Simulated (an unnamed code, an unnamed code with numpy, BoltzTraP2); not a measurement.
# Bi2Se3: deformation potentials from strained cells, part 2 of 2

Wanted: volume and shear deformation potentials of Bi2Se3, with elastic constants from the same runs.

unnamed code; DFT PBEsol, scalar-relativistic, plane waves, PAW.

So far. Step 5 (Strained cell: uniform, -0.5 %): The pressure is 0.26 GPa.

### Step 8. Strained cell: along z, +0.5 %

A stretch along z gives the potentials and stresses for that axis.

The cell differs from the one that the last finished run ended in (a 9.838 → 9.887 Å, b 9.838 → 9.887 Å, c 9.840 → 9.887 Å).

input.yaml reads:

```yaml
crystal:
  lattice:
    - [2.0714999284, 1.1959810413, 9.593059665]
    - [-2.0714999284, 1.1959810413, 9.593059665]
    - [0.0, -2.3919620826, 9.593059665]
  atoms:
    - { symbol: Bi, position: [0.4000915469, 0.4000915469, 0.4000915469] }
    - { symbol: Bi, position: [0.5999084531, 0.5999084531, 0.5999084531] }
    - { symbol: Se, position: [1.0, 0.0, 0.0] }
    - { symbol: Se, position: [0.2120380909, 0.2120380909, 0.2120380909] }
    - { symbol: Se, position: [0.7879619091, 0.7879619091, 0.7879619091] }
kpoints:
  mp_grid: { grid: [9, 9, 9] }
hamiltonian:
  xc: pbesol
scf:
  occupations: { method: gaussian, width: 0.01 }
  n_extra_bands: 7
output:
  forces: true
  stress: true
  eigenvalues: true
  eigenstates:
    kpoints:
      - [0.0, 0.0, 0.0]
      - [-0.182270847, -0.182270847, -0.48487083]
      - [-0.182270847, -0.48487083, -0.182270847]
      - [-0.48487083, -0.182270847, -0.182270847]
      - [0.0, 0.0, 0.5]
      - [0.0, 0.5, 0.0]
      - [0.5, 0.0, 0.0]
      - [0.0, 0.0, 0.0]
  write_potential: true
  volumetric_format: npy
relax:
  adjacent_minimum: "off"
  f_tol: 0.002
  max_steps: 30
```

Launch:

```console
$ dft run input.yaml --threads 4 --pin off --max-ram 16384MiB --backend cpu --events-out ev --progress --plain --runs-dir out
```

Numbers of over 12 decimals in the logs are rounded to 6 here.

The program printed:

```text
[...]
Crystal: 5 atoms, lattice volume = 142.599 Å³
Basis set: ecut = 420 eV, 2757 PW (Γ), FFT grids on a1−a2, a2, −a2+a3, exchange–correlation on 60×144×60 points (8 copies of the dense FFT grid, shifted against one another)
Bands: 46, of which v1, the nominal top of the filled ones, is band 39 counted from 1 (38 counted from 0)
Symmetry: 12 space group operations
[...]
--- Relaxed structure (4 steps of the walk, 4 accepted, 0 SCFs on fresh bases) ---
  F+E_penalty+E_count = -40758.51328895 eV   max|allowed force component| = 1.587e-3 eV/Å
  atoms:
    - { symbol: Bi, position: [0.399867, 0.399867, 0.399867] }
    - { symbol: Bi, position: [0.600133, 0.600133, 0.600133] }
    - { symbol: Se, position: [1.000000, 0.0, -5.551115123125783e-17] }
    - { symbol: Se, position: [0.212492, 0.212492, 0.212492] }
    - { symbol: Se, position: [0.787508, 0.787508, 0.787508] }
[key lines of the parts left out:]
SCF converged after 4 iterations
Free energy (F): -40758.513289 eV
Fermi energy:    8.908932 eV
P = ⅓ Tr σ = -0.3962 GPa (-3.962 kbar)
```

It took 28 s on 4 threads of Arm Neoverse V2, shared host; peak memory 0.74 GiB; 1.9 min of CPU time.

From the run's Fermi level; bands 1 to 39 are filled. Levels at the listed points:

```tsv
k1	k2	k3	band 37 (eV)	band 38 (eV)	band 39 (eV)	band 40 (eV)	band 41 (eV)	band 42 (eV)
0	0	0	-1.267	-1.267	-0.078	0.078	1.31	1.31
-0.1823	-0.1823	-0.4849	-1.216	-1.102	-0.3922	0.7032	1.875	1.922
-0.1823	-0.4849	-0.1823	-1.216	-1.102	-0.3922	0.7032	1.875	1.922
-0.4849	-0.1823	-0.1823	-1.216	-1.102	-0.3922	0.7032	1.875	1.922
0	0	0.5	-2.19	-1.3	-0.6421	0.7399	1.845	2.895
0	0.5	0	-2.19	-1.3	-0.6421	0.7399	1.845	2.895
0.5	0	0	-2.19	-1.3	-0.6421	0.7399	1.845	2.895
0	0	0	-1.267	-1.267	-0.078	0.078	1.31	1.31
```

### Step 9. Strained cell: along z, -0.5 %

The same strain reversed: the difference of the two runs gives the linear term.

The cell differs from the one that the last finished run ended in (a 9.887 → 9.794 Å, b 9.887 → 9.794 Å, c 9.887 → 9.794 Å, α 24.2 → 24.4°, β 24.2 → 24.4°, γ 24.2 → 24.4°).

Edit input.yaml of step 8 so:

```diff
@@ -2,5 +2,5 @@
   lattice:
-    - [2.0714999284, 1.1959810413, 9.593059665]
-    - [-2.0714999284, 1.1959810413, 9.593059665]
-    - [0.0, -2.3919620826, 9.593059665]
+    - [2.0714999284, 1.1959810413, 9.497606335]
+    - [-2.0714999284, 1.1959810413, 9.497606335]
+    - [0.0, -2.3919620826, 9.497606335]
   atoms:
```

The program printed:

```text
[...]
Crystal: 5 atoms, lattice volume = 141.180 Å³
Basis set: ecut = 420 eV, 2725 PW (Γ), FFT grids on a1−a2, a2, −a2+a3, exchange–correlation on 60×144×60 points (8 copies of the dense FFT grid, shifted against one another)
Bands: 46, of which v1, the nominal top of the filled ones, is band 39 counted from 1 (38 counted from 0)
Symmetry: 12 space group operations
[...]
--- Relaxed structure (4 steps of the walk, 4 accepted, 0 SCFs on fresh bases) ---
  F+E_penalty+E_count = -40758.51485199 eV   max|allowed force component| = 1.740e-3 eV/Å
  atoms:
    - { symbol: Bi, position: [0.400359, 0.400359, 0.400359] }
    - { symbol: Bi, position: [0.599641, 0.599641, 0.599641] }
    - { symbol: Se, position: [1.0, 5.551115123125783e-17, 0.0] }
    - { symbol: Se, position: [0.211510, 0.211510, 0.211510] }
    - { symbol: Se, position: [0.788490, 0.788490, 0.788490] }
[key lines of the parts left out:]
SCF converged after 4 iterations
Free energy (F): -40758.514852 eV
Fermi energy:    9.071105 eV
P = ⅓ Tr σ = -0.1802 GPa (-1.802 kbar)
```

Wall time 27 s (4 threads); peak memory 0.74 GiB; 1.7 min of CPU time.

From the run's Fermi level; bands 1 to 39 are filled. Levels at the listed points:

```tsv
k1	k2	k3	band 37 (eV)	band 38 (eV)	band 39 (eV)	band 40 (eV)	band 41 (eV)	band 42 (eV)
0	0	0	-1.286	-1.286	-0.0505	0.0505	1.265	1.265
-0.1823	-0.1823	-0.4849	-1.221	-1.069	-0.3679	0.6845	1.83	1.887
-0.1823	-0.4849	-0.1823	-1.221	-1.069	-0.3679	0.6845	1.83	1.887
-0.4849	-0.1823	-0.1823	-1.221	-1.069	-0.3679	0.6845	1.83	1.887
0	0	0.5	-2.257	-1.301	-0.6089	0.7136	1.794	2.887
0	0.5	0	-2.257	-1.301	-0.6089	0.7136	1.794	2.887
0.5	0	0	-2.257	-1.301	-0.6089	0.7136	1.794	2.887
0	0	0	-1.286	-1.286	-0.0505	0.0505	1.265	1.265
```

### Step 10. Deformation potentials

Levels of different cells share no zero. Differences between bands need none; single edges are taken against a deep semicore band.

This step: DFT PBEsol, scalar-relativistic, plane waves, PAW (unnamed code with numpy post-processing).

This step gave:

| Quantity | Value |
| --- | --- |
| modulus for uniform scaling (Voigt) | 34.3 GPa |
| conduction volume potential | -3.844 eV, from the deepest semicore band |
| valence volume potential | -5.81 eV, from the deepest semicore band |
| longitudinal constants | 81.5, 81.5, 29.7 GPa, along x, y and z of the run's Cartesian frame, ions relaxed |
| effective acoustic potentials | 4.14, 5.77 eV, electrons and holes, as the scattering model takes them: the volume part, with a shear part where a uniaxial potential or b and d were obtained; below cubic symmetry the r.m.s. over the strain directions that were run, each counted once |
| bulk modulus | 26.6 GPa |
| volume deformation potential of the gap | 1.966 eV, dE_gap/dlnV |
| pressure coefficient of the gap | -154.6 meV/GPa |

Central differences at +-0.005; hydro per unit volume strain; mean over a degenerate set; potential at the nuclei: smooth potential under a Gaussian of 0.2 Å, mean over atoms; neither reference gives absolute potentials. Deformation, by row:

```tsv
strain	band	point	kx (Å⁻¹)	ky (Å⁻¹)	kz (Å⁻¹)	dE/d(strain), from the electrostatic potential at the nuclei (eV)	the same from the deepest semicore band (eV)	lowest branch less the mean (eV)	highest branch less the mean (eV)
hydro	conduction	Γ	0	0	0	-	-3.844	-	-
hydro	conduction	(0.18,0.18,0.48)	0	0.53	-0.186	-	-1.404	-	-
hydro	conduction	L	0	0.876	-0.11	-	-1.195	-	-
hydro	valence	Γ	0	0	0	-	-5.81	-	-
xx	conduction	Γ	0	0	0	-	-5.856	-	-
xx	conduction	(0.18,0.18,0.48)	0	0.53	-0.186	-	-5.793	-	-
xx	conduction	(0.18,0.18,0.48)	0.459	-0.265	-0.186	-	0.332	-	-
xx	conduction	L	0	0.876	-0.11	-	-6.835	-	-
xx	conduction	L	0.758	-0.438	-0.11	-	0.766	-	-
xx	valence	Γ	0	0	0	-	-6.042	-	-
zz	conduction	Γ	0	0	0	-	0.024	-	-
zz	conduction	(0.18,0.18,0.48)	0	0.53	-0.186	-	-0.852	-	-
zz	conduction	L	0	0.876	-0.11	-	-0.097	-	-
zz	valence	Γ	0	0	0	-	-5.48	-	-
```

One per cent more volume, by uniform scaling, moves the gap of 0.13 eV by +20 meV.

### Step 11. Summary of results

| Property | Result |
| --- | --- |
| modulus for uniform scaling (Voigt) | 34.3 GPa |
| conduction volume potential | -3.844 eV, from the deepest semicore band |
| valence volume potential | -5.81 eV, from the deepest semicore band |
| longitudinal constants | 81.5, 81.5, 29.7 GPa, along x, y and z of the run's Cartesian frame, ions relaxed |
| effective acoustic potentials | 4.14, 5.77 eV, electrons and holes, as the scattering model takes them: the volume part, with a shear part where a uniaxial potential or b and d were obtained; below cubic symmetry the r.m.s. over the strain directions that were run, each counted once |
| bulk modulus | 26.6 GPa |
| volume deformation potential of the gap | 1.966 eV, dE_gap/dlnV |
| pressure coefficient of the gap | -154.6 meV/GPa |

The gap changes by 1.97 eV per unit of uniform volume strain, and by -155 meV per GPa of hydrostatic pressure. Uniform shrinking of the cell narrows the gap. Pressure strains the axes unevenly, the soft one most, so the pressure coefficient follows from the strain along each axis and is not the volume potential over the bulk modulus. Differences between bands need no reference. Shifts of a single edge depend on the reference, and the one used here is not absolute. Spin–orbit coupling is left out, which can shift and split bands of the heavier elements. If the crystal is layered, the relaxed spacing and all that follows from it lack the dispersion forces that bind the layers. Below cubic symmetry pressure strains the axes unequally, so the pressure coefficient is built from the potentials along the axes and differs from −a/B.

Comparison with the measured values:

| quantity | measured | PBEsol |
| --- | --- | --- |
| effective mass (band mass at the minimum) (m_e) | 0.19 | 0.09 (-53.2 %) |

Measured values from arxiv:1304.6768 (2013).

Verdict: The effective mass is off by -53.2 %.

[Launcher and loader lines and one remark on files are left out of these logs.]

[Logs are printed without paths, hosts, clocks, repeated set-up lines and the standing remarks that a program may print on its own settings, such as how far it seeks lower states.]

[Hosts, paths, dates, database ids (printed as entryN), source tags and the programs' standing remarks are cut or masked in the printed files.]
